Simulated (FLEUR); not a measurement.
# Mn2As: parallel and opposed starts, part 3 of 3

Aim: find out whether Mn2As carries moments, and which collinear order costs least.

FLEUR MaX-R8.1; PBE; all-electron FLAPW, Dirac cores, scalar-relativistic bands. The settings are cheaper than careful work needs.

So far. Step 4 (Run 3 (antiferro +-+-)): It lies 40.0 meV a seeded atom under the first start, and its largest moment is 3.52 μB against 3.28 μB. Step 5 (Order 4, typed as no spin polarisation): It lies 519 meV a seeded atom over the first start.

## 6. Another try

A slip in the input shows what the program catches and what it lets pass.

File inp.xml:

```
<?xml version="1.0" encoding="UTF-8" standalone="no"?>
<fleurInput fleurInputVersion="0.39">
   <comment>
      Mn2As
   </comment>
   <calculationSetup>
      <cutoffs Kmax="3.6" Gmax="9.0" GmaxXC="9.0" numbands="0"/>
      <scfLoop itmax="60" minDistance="0.00002" maxIterBroyd="15" imix="Anderson" alpha="0.05" precondParam="0.0" spinf="2.0" sdNocoIR="T"/>
      <coreElectrons ctail="T" frcor="F" kcrel="0" coretail_lmax="0"/>
      <xcFunctional name="pbe" relativisticCorrections="F"/>
      <magnetism jspins="2" l_ss="T"/>
      <soc l_soc="F" theta="0.0" phi="0.0" spav="F"/>
      <expertModes spex="0" secvar="F"/>
      <geometryOptimization l_f="F" forcealpha="1.0" forcemix="BFGS" epsdisp="0.00001" epsforce="0.00001"/>
      <ldaU l_linMix="F" mixParam="0.05" spinf="1.0"/>
   </calculationSetup>
   <cell>
      <bzIntegration valenceElectrons="90.0" mode="hist" fermiSmearingEnergy="0.00183747">
         <kPointListSelection listName="default-1"/>
         <xi:include xmlns:xi="http://www.w3.org/2001/XInclude" href="kpts.xml"> </xi:include>
      </bzIntegration>
      <xi:include xmlns:xi="http://www.w3.org/2001/XInclude" href="sym.xml"> </xi:include>
      <bulkLattice scale="1.0">
         <bravaisMatrix>
            <row-1>    7.1223777636173997     0.0000000000000000     0.0000000000000000</row-1>
            <row-2>    0.0000000000000000     7.1223777636173997     0.0000000000000000</row-2>
            <row-3>    0.0000000000000000     0.0000000000000000    11.8637006102387979</row-3>
         </bravaisMatrix>
      </bulkLattice>
   </cell>
   <atomSpecies>
      <species name="Manganese 3.501" element="Mn" atomicNumber="25">
         <mtSphere radius="2.32" gridPoints="767" logIncrement="0.016"/>
         <atomicCutoffs lmax="12" lnonsphr="8"/>
         <electronConfig flipSpins="F">
            <coreConfig>(1s1/2) (2s1/2) (2p1/2) (2p3/2)</coreConfig>
            <valenceConfig>(3s1/2) (3p1/2) (3p3/2) (4s1/2) (3d3/2) (3d5/2)</valenceConfig>
            <stateOccupation state="(3d3/2)" spinUp="1.2505" spinDown="0.7495"/>
            <stateOccupation state="(3d5/2)" spinUp="3.0" spinDown="0.0"/>
         </electronConfig>
         <energyParameters s="4" p="4" d="3" f="4"/>
         <lo type="SCLO" l="0" n="3" eDeriv="0"/>
         <lo type="SCLO" l="1" n="3" eDeriv="0"/>
      </species>
      <species name="Arsenic (As)" element="As" atomicNumber="33">
         <mtSphere radius="2.32" gridPoints="767" logIncrement="0.016"/>
         <atomicCutoffs lmax="12" lnonsphr="8"/>
         <electronConfig flipSpins="F">
            <coreConfig>(1s1/2) (2s1/2) (2p1/2) (2p3/2) (3s1/2) (3p1/2) (3p3/2)</coreConfig>
            <valenceConfig>(4s1/2) (3d3/2) (3d5/2) (4p1/2) (4p3/2)</valenceConfig>
            <stateOccupation state="(4p1/2)" spinUp="0.500000" spinDown="0.500000"/>
            <stateOccupation state="(4p3/2)" spinUp="1.000000" spinDown="1.000000"/>
         </electronConfig>
         <energyParameters s="4" p="4" d="3" f="4"/>
      </species>
   </atomSpecies>
   <atomGroups>
      <atomGroup species="Manganese 3.501">
         <relPos label="                   1">-1.000/4.000 -1.000/4.000 .0000000000</relPos>
         <relPos label="                   2">1.000/4.000 1.000/4.000 .0000000000</relPos>
         <force calculate="T" relaxXYZ="TTT"/>
      </atomGroup>
      <atomGroup species="Manganese 3.501">
         <relPos label="                   3">1.000/4.000 -1.000/4.000 -.3300000000</relPos>
         <relPos label="                   4">-1.000/4.000 1.000/4.000 .3300000000</relPos>
         <force calculate="T" relaxXYZ="TTT"/>
      </atomGroup>
      <atomGroup species="Arsenic (As)">
         <relPos label="                   5">1.000/4.000 -1.000/4.000 .2650000000</relPos>
         <relPos label="                   6">-1.000/4.000 1.000/4.000 -.2650000000</relPos>
         <force calculate="T" relaxXYZ="TTT"/>
      </atomGroup>
   </atomGroups>
   <output dos="F" band="F" slice="F">
      <bandDOS minEnergy="-.5*Htr" maxEnergy="0.5*Htr" sigma="0.015" storeEVData="T"/>
      <plotting iplot="0" polar="F">
         <plot TwoD="T" vec1="  1.0  0.0  0.0" vec2="  0.0  1.0  0.0" vec3="  0.0  0.0  1.0" zero="  0.0  0.0  0.0" file="plot"/>
      </plotting>
      <moessbauerParams electricFieldGradient="F" isomerShift="F" coreHyperfine="F" valenceHyperfine="F"/>
   </output>
</fleurInput>
```

File crystal.txt:

```
Mn2As
&input film=F cartesian=F /
3.76900000000  0.00000000000  0.00000000000
0.00000000000  3.76900000000  0.00000000000
0.00000000000  0.00000000000  6.27800000000
1.8897261246
1.0 1.0 1.0

6
25 0.00000000000  0.00000000000  0.00000000000 : 3.501
25 0.50000000000  0.50000000000  0.00000000000 : 3.501
25 0.50000000000  0.00000000000  0.67000000000 : 3.501
25 0.00000000000  0.50000000000  0.33000000000 : 3.501
33 0.50000000000  0.00000000000  0.26500000000
33 0.00000000000  0.50000000000  0.73500000000

&kpt div1=4 div2=4 div3=4 gamma=T /
```

Run with:

```sh
> OMP_NUM_THREADS=1 inpgen -f crystal.txt > inpgen.log  # inp.xml is then edited as shown
> OMP_NUM_THREADS=1 mpirun -n 4 fleur_MPI > fleur.log
```

The program printed:

```text
Welcome to FLEUR        (www.flapw.de)
      MaX-Release 8.1          (www.max-centre.eu)
**************FLEUR-Error*****************
Error message: l_noco=F and l_ss=T is meaningless.
Error from PE:0/4
Other PEs with error messages:
     1-l_noco=F and l_ss=T is meaningless.
     2-l_noco=F and l_ss=T is meaningless.
     3-l_noco=F and l_ss=T is meaningless.
*****************************************

Memory (rank 0): 0.027 GB (peak 0.027 GB)
```

Run time: 2.5 s. Hardware: 4 MPI ranks of Arm Neoverse V1, shared host; peak memory 0.11 GiB.

The program refused the input before any cycle.

The program's message: “l_noco=F and l_ss=T is meaningless.”

The fault in the input: a spiral without non-collinear spins.

A spiral needs l_noco beside l_ss.

## 7. The states side by side

Free energies are divided by the number of seeded atoms.

Orders:

```
               start                                  final state  typed order kept  energy over the lowest (meV a seeded atom)  largest sphere moment (μB)  net moment (μB a primitive cell)  mesh matched  CPU time (s)
          ferro ++++  ferromagnetic, with opposed induced moments               yes                                         111                       3.277                             10.35           yes         324.4
      antiferro ++--                                ferrimagnetic               yes                                           0                       3.616                             2.833           yes         360.5
      antiferro +-+-                            antiferromagnetic               yes                                       70.92                       3.525                                 0           yes          1052
no spin polarisation                                 non-magnetic                 -                                       630.4                           0                                 0           yes         123.8
```

## 8. Results

| Quantity | Value |
| --- | --- |
| lowest state found | ferrimagnetic (typed antiferro ++--) |
| largest site spin moment | 3.62 μB |
| next finished state | antiferromagnetic, 70.9 meV a seeded atom higher |
| energy gained by spin polarisation | 630 meV a seeded atom |

**Reading.** The lowest state found is ferrimagnetic, reached from the start antiferro ++--, with moments up to 3.62 μB. The next finished state costs 71 meV a seeded atom. Forming the largest moments gains far more than ordering them, so they should outlast the ordering temperature. Only 4 starts were tried; other patterns of signs, canted and longer-period orders were not. With 4 seeded atoms in the first cell, sign patterns within that cell may remain untried.

[Logs and program files are shortened in this print: banners, set-up blocks, solver, clock and traceback lines can be left out without a mark of their own.]

[Logs are printed without paths, hosts, clocks, repeated set-up lines and the standing remarks that a program may print on its own settings, such as how far it seeks lower states.]

[Hosts, paths, dates, database ids (printed as entryN), source tags and the programs' standing remarks are cut or masked in the printed files.]

[Where a cell is said to come from a database of computed structures, the database is the Materials Project.]
